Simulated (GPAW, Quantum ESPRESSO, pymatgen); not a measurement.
# Titanium: a ladder of relaxations against experiment, part 2 of 2

A determination of Titanium (Acta Geologica Sinica 87 1275 2013; from the Crystallography Open Database) has the symmetry P6_3/mmc by its coordinates and, in the standard setting, a = 2.9500 Å, c = 4.6860 Å; the temperature isn't stated. Of 1 other database entry left by a screen for date, conditions and known doubts (one for each paper, copies merged, outliers from papers on other subjects dropped), 1 agrees within 0.3 % on the edges; its volume differs by -0.1 %. An edge of 2.9536 Å at 298 K is reported in arxiv:2402.07147. The database also has entries of this formula in Im-3m, Fm-3m and P6/mmm, which weren't examined. The calculations give a static lattice, without the thermal and zero-point expansion that the measured cell holds, so a cell somewhat smaller than measured can be the better one. How near does each level of theory come, and at what cost?

Plane-wave DFT relaxations.

So far, conv a (Å): step 2 (PBE, the base run (Quantum ESPRESSO, GBRV 1.5 ultrasoft)) 2.94; step 3 (PBEsol GBRV ultrasoft, pseudo files Ti …) 2.90; step 4 (vdW-DF-cx) 2.90.

**6. rVV10**

Level of this step: DFT, rVV10, plane waves, GBRV 1.5 ultrasoft potentials, scalar-relativistic, no spin, cell and ions relaxed at zero pressure, no thermal or zero-point expansion (Quantum ESPRESSO).

rVV10 joins a stiff exchange to a nonlocal correlation term; it runs on the PBE potentials.

pw.in

```
&control
  calculation = 'vc-relax'
  pseudo_dir = './'
  outdir = './tmp'
  disk_io = 'none'
  tstress = .true.
  tprnfor = .true.
  forc_conv_thr = 3.89e-04
  etot_conv_thr = 1.0e-4
  nstep = 60
/
&system
  ibrav = 0
  nat = 2
  ntyp = 1
  ecutwfc = 40
  ecutrho = 240
  occupations = 'smearing'
  smearing = 'fd'
  degauss = 0.00367
  input_dft = 'rvv10'
/
&electrons
  conv_thr = 1.0e-08
  mixing_beta = 0.4
  electron_maxstep = 120
/
&ions
/
&cell
  press_conv_thr = 0.15
/
ATOMIC_SPECIES
  Ti 47.867 ti_pbe_v1.4.uspp.F.UPF
CELL_PARAMETERS angstrom
  2.95000000 0.00000000 0.00000000
  -1.47500000 2.55477494 0.00000000
  0.00000000 0.00000000 4.68600000
ATOMIC_POSITIONS crystal
  Ti 0.33333333 0.66666667 0.25000000
  Ti 0.66666667 0.33333333 0.75000000
K_POINTS automatic
  13 13 7 0 0 0
```

Started as:

```console
$ OMP_NUM_THREADS=1 mpirun -n 4 pw.x -nk 4 -in pw.in > pw.x.log
```

The log of the run:

```text
[banner, memory and clock lines left out]
Program PWSCF v.7.5 starts

          URL

     IMPORTANT: XC functional enforced from input :
     Exchange-correlation= RVV10
                           (   1   4  13   4  26   0   0)
     Any further DFT definition will be discarded
     Please, verify this is what you really want

     Message from routine setup:
     using ibrav=0 with symmetry is DISCOURAGED, use correct ibrav instead

     G-vector sticks info
[...]
Computing stress (Cartesian axis) and pressure

     negative rho (up, down):  2.443E-03 0.000E+00
          total   stress  (Ry/bohr**3)                   (kbar)     P=       -0.19
[...]
0.00000000  -0.00000110   0.00000000            0.00       -0.16        0.00
   0.00000000   0.00000000  -0.00000165            0.00        0.00       -0.24

     Message from routine punch:
     Nothing written, as per user request (disk_io='none')

     [... timings left out ...]
[key lines of the parts left out:]
!    total energy              =    -238.71464076 Ry
the Fermi energy is    13.3990 ev
convergence has been achieved in  11 iterations
```

It took 40 s on 4 MPI ranks of Arm Neoverse V1, shared host; peak memory 0.33 GiB; 2.7 min of CPU time.

Conventional cell: a = 2.9363 Å (-0.46 %), c = 4.6561 Å (-0.64 %); volume 17.383 Å³ an atom.

rVV10: volume error -1.6 %, against -1.5 % for PBE; the edges move by 0.07 % at most.

**7. rev-vdW-DF2**

rev-vdW-DF2 pairs the second vdW-DF kernel with a softer exchange; it runs on the PBE potentials.

pw.in, as its differences from that of step 6:

```diff
@@ -20,3 +20,3 @@
   degauss = 0.00367
-  input_dft = 'rvv10'
+  input_dft = 'vdw-df2-b86r'
 /
```

The log of the run:

```text
[banner, memory and clock lines left out]
Program PWSCF v.7.5 starts

          URL

     IMPORTANT: XC functional enforced from input :
     Exchange-correlation= VDW-DF2-B86R
                           (   1   4  26   0   2   0   0)
     Any further DFT definition will be discarded
     Please, verify this is what you really want

     Message from routine setup:
     using ibrav=0 with symmetry is DISCOURAGED, use correct ibrav instead

[...]
-0.00000000  -0.00000000  -0.00000045           -0.00       -0.00       -0.07

     Message from routine punch:
     Nothing written, as per user request (disk_io='none')

     [... timings left out ...]
Note: The following floating-point exceptions are signalling: IEEE_UNDERFLOW_FLAG
Note: The following floating-point exceptions are signalling: IEEE_UNDERFLOW_FLAG
Note: The following floating-point exceptions are signalling: IEEE_UNDERFLOW_FLAG
Note: The following floating-point exceptions are signalling: IEEE_UNDERFLOW_FLAG
[key lines of the parts left out:]
!    total energy              =    -238.57474721 Ry
the Fermi energy is    13.6963 ev
convergence has been achieved in  11 iterations
```

Elapsed: 58 s, on 4 MPI ranks; peak memory 0.33 GiB.

Conventional cell: a = 2.9127 Å (-1.27 %), c = 4.6185 Å (-1.44 %); volume 16.966 Å³ an atom.

rev-vdW-DF2: volume error -3.9 %, against -1.5 % for PBE; the edges move by 0.87 % at most.

**8. PBE (GPAW)**

PBE is run once more in GPAW, as an independent check.

An ASE script drives it: GPAW 26.7.0, plane waves to 700 eV, k-mesh 13×13×7, Fermi–Dirac 0.05 eV, symmetry fixed, BFGS on atoms and cell to 0.01 eV/Å.

Started as:

```console
$ OMP_NUM_THREADS=1 mpirun -n 4 gpaw python run.py > run.log
```

The log of the run:

```text
Step     Time          Energy          fmax
BFGS:    0 --:--:--      -13.394058        0.259292
BFGS:    1 --:--:--      -13.395077        0.196928
BFGS:    2 --:--:--      -13.394972        0.012706
BFGS:    3 --:--:--      -13.395002        0.013505
BFGS:    4 --:--:--      -13.395105        0.008397
converged: True
cell: [  2.93524   2.93524   4.64831  90.       90.      120.     ]
pressure (GPa): -0.037
```

Conventional cell: a = 2.9352 Å (-0.50 %), c = 4.6483 Å (-0.80 %); volume 17.341 Å³ an atom.

PBE (GPAW): volume error -1.8 %, against -1.5 % for PBE; the edges move by 0.10 % at most.

**9. PBE-D3(BJ)**

Semilocal functionals miss long-range dispersion, so an attractive term is added, which should shrink the cell.

pw.in, as its differences from that of step 7:

```diff
@@ -20,3 +20,5 @@
   degauss = 0.00367
-  input_dft = 'vdw-df2-b86r'
+  vdw_corr = 'dft-d3'
+  dftd3_version = 4
+  dftd3_threebody = .false.
 /
```

Started as:

```console
$ OMP_NUM_THREADS=1 mpirun -n 4 pw.x -nk 4 -in pw.in > pw.x.log
```

The log of the run:

```text
[banner, memory and clock lines left out]
Program PWSCF v.7.5 starts

          URL

     Message from routine setup:
     using ibrav=0 with symmetry is DISCOURAGED, use correct ibrav instead

     G-vector sticks info

     bravais-lattice index     =            0
     lattice parameter (alat)  =       5.5747  a.u.
     unit-cell volume          =     238.3272 (a.u.)^3
     number of atoms/cell      =            2
[...]
0.00000000   0.00000000   0.00000012            0.00        0.00        0.02

     Message from routine punch:
     Nothing written, as per user request (disk_io='none')

     [... timings left out ...]
Note: The following floating-point exceptions are signalling: IEEE_UNDERFLOW_FLAG
Note: The following floating-point exceptions are signalling: IEEE_UNDERFLOW_FLAG
Note: The following floating-point exceptions are signalling: IEEE_UNDERFLOW_FLAG
Note: The following floating-point exceptions are signalling: IEEE_UNDERFLOW_FLAG
[key lines of the parts left out:]
!    total energy              =    -238.59244037 Ry
the Fermi energy is    14.2369 ev
convergence has been achieved in  13 iterations
```

It took 32 s on 4 MPI ranks; peak memory 0.29 GiB.

Conventional cell: a = 2.8857 Å (-2.18 %), c = 4.5780 Å (-2.30 %); volume 16.507 Å³ an atom.

PBE-D3(BJ): volume error -6.5 %, against -1.5 % for PBE; the edges move by 1.79 % at most.

**10. Side by side**

| run | Δa (%) | Δc (%) | c/a | ΔV (%) | wall time |
| --- | --- | --- | --- | --- | --- |
| PBE | -0.40 | -0.71 | 1.5835 | -1.5 | 37 s |
| PBEsol | -1.72 | -1.93 | 1.5850 | -5.3 | 36 s |
| vdW-DF-cx | -1.63 | -1.84 | 1.5851 | -5.0 | 58 s |
| rVV10 | -0.46 | -0.64 | 1.5857 | -1.6 | 40 s |
| rev-vdW-DF2 | -1.27 | -1.44 | 1.5857 | -3.9 | 58 s |
| PBE (GPAW) | -0.50 | -0.80 | 1.5836 | -1.8 | – |
| PBE-D3(BJ) | -2.18 | -2.30 | 1.5865 | -6.5 | 32 s |

The measured c/a is 1.5885. Quantum ESPRESSO times are on 4 MPI ranks of Arm Neoverse V1, shared host.

**11. What came out**

```yaml
measured_volume: 17.658 Å³ an atom
range_over_the_levels_shown_base_settings: -6.5 to -1.5 %
a_pbe: 2.9383 Å (measured 2.9500 Å)
c_pbe: 4.6527 Å (measured 4.6860 Å)
```

Among the levels shown here at base settings, second runs of a level in another program or with other potentials apart, nearest the measured volume is PBE (-1.5 %) and furthest PBE-D3(BJ) (-6.5 %). Thermal and zero-point motion add to the measured volume, from a few tenths of a percent in stiff or open networks to a few percent in soft salts, soft metals and crystals of the lightest elements, and a static lattice lacks it, so the fair target lies somewhat below the measured value, by an amount that wasn't calculated. The order among levels that lie close together is therefore not settled, and convergence was looked at for the base level at most. Dispersion changes the volume by -5.0 points in PBE-D3(BJ). PBE (GPAW) lands -0.3 points from the PBE run in Quantum ESPRESSO; its own cutoff and mesh weren't tested. Among the Quantum ESPRESSO levels shown, wall times run from 32 s (PBE-D3(BJ)) to 58 s (vdW-DF-cx); they depend on the number of relaxation steps and on a shared host as well as on the functional. The series held 11 more runs that this account leaves out, of which 2 used unsound settings on purpose. Further levels at base settings are among them, so «nearest», «furthest» and the ranges hold for the levels shown alone.

[Logs are printed without paths, hosts, clocks, repeated set-up lines and the standing remarks that a program may print on its own settings, such as how far it seeks lower states.]

[Hosts, paths, dates, database ids (printed as entryN), source tags and the programs' standing remarks are cut or masked in the printed files.]

[Quantum ESPRESSO's closing line is left out.]
